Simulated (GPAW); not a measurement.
The S K edge of atom 5 in Ag3SI (R32), with 6 Ag at 2.56 Å (6-fold, site symmetry 32), was computed in 2 ways: excited-electron core hole (neutral cell) and no core hole. Program and functional: GPAW, LDA, Gaussian full width 0.9 eV up to 4 eV, rising linearly to 3.5 eV at 25 eV; cells of 5 and 10 atoms (the run without a hole in the smaller).

Each run is counted from its own lowest empty level or Fermi level and scaled to a mean of 1 over its first 20 eV.

```csv
E (eV),run 1,run 2
-2.0,0.00,0.00
-1.4,0.00,0.00
-0.8,0.01,0.01
-0.2,0.09,0.14
0.4,0.27,0.84
1.0,0.77,1.75
1.6,1.38,2.23
2.2,1.77,2.12
2.8,1.80,2.19
3.4,2.07,1.60
4.0,2.22,1.19
4.6,1.77,0.65
5.2,0.84,0.58
5.8,0.73,0.74
6.4,0.83,0.96
7.0,1.08,1.03
7.6,1.16,0.95
8.2,0.98,0.90
8.8,0.86,0.82
9.4,0.82,0.76
10.0,0.80,0.81
10.6,0.89,0.97
11.2,1.05,1.10
11.8,1.14,1.08
12.4,1.09,0.93
13.0,0.94,0.77
13.6,0.79,0.67
14.2,0.71,0.63
14.8,0.68,0.61
15.4,0.65,0.62
16.0,0.63,0.66
16.6,0.63,0.72
17.2,0.67,0.78
17.8,0.72,0.83
18.4,0.76,0.86
19.0,0.79,0.87
19.6,0.80,0.87
20.2,0.79,0.85
20.8,0.77,0.83
21.4,0.74,0.80
22.0,0.73,0.80
22.6,0.74,0.81
23.2,0.74,0.84
23.8,0.75,0.85
24.4,0.76,0.86
25.0,0.76,0.87
25.6,0.76,0.89
26.2,0.78,0.92
26.8,0.80,0.97
27.4,0.85,1.02
28.0,0.90,1.05
28.6,0.95,1.07
29.2,0.98,1.07
29.8,0.99,1.05
30.4,0.99,1.02
31.0,0.97,0.97
31.6,0.94,0.92
```

Which run is which?

Run 1: no core hole (area from −2 to 6 eV 8.2, main maxima 4.2 eV (2.27), 7.4 eV (1.18), 11.9 eV (1.14) and 19.6 eV (0.80)). Run 2: excited-electron core hole (neutral cell) (area from −2 to 6 eV 8.3, main maxima 1.7 eV (2.25), 2.6 eV (2.23), 6.9 eV (1.03) and 11.4 eV (1.11)). With each curve scaled to its own mean, the area from −2 to 6 eV with the hole is 8.3 against 8.2, and the centre of weight from −1 to 20 eV moves by -0.2 eV (first and strongest maxima below 20 eV: 4.2 eV (2.27), 7.4 eV (1.18) and 11.9 eV (1.14) without the hole, 1.7 eV (2.25), 2.6 eV (2.23) and 11.4 eV (1.11) with it); the shape changes all the same, by 34 % r.m.s.

What the underlying runs cost (GPAW, LDA, Ag3SI, cutoff 430 eV), all on 4 MPI ranks of AMD EPYC 9R14 (Zen 4), shared host:

| run | atoms | k-mesh | spectrum's k-mesh | empty bands | core hole | wall time |
| --- | --- | --- | --- | --- | --- | --- |
| SCF | 5 | 5×5×5 | – | – | – | 7.4 s |
| core-level spectrum | 5 | 7×7×7 | 5×5×5 | 77 | – | 20 s |
| core-level spectrum | 10 | 3×3×3 | 4×4×4 | 151 | XCH | 61 s |

[Banner, clock and machine lines of the logs are left out without a mark of their own.]

[Logs are printed without paths, hosts, clocks, repeated set-up lines and the standing remarks that a program may print on its own settings, such as how far it seeks lower states.]

[Hosts, paths, dates, database ids (printed as entryN), source tags and the programs' standing remarks are cut or masked in the printed files.]

[Lists of maxima count a maximum above −3 eV only where it reaches 4 % of the highest in the window and stands out from its surroundings by 2 % of it (1.5 % where it reaches 55 %); shoulders and weaker maxima are passed over, and of the rest the first, up to two pre-edge ones and the few strongest are named.]
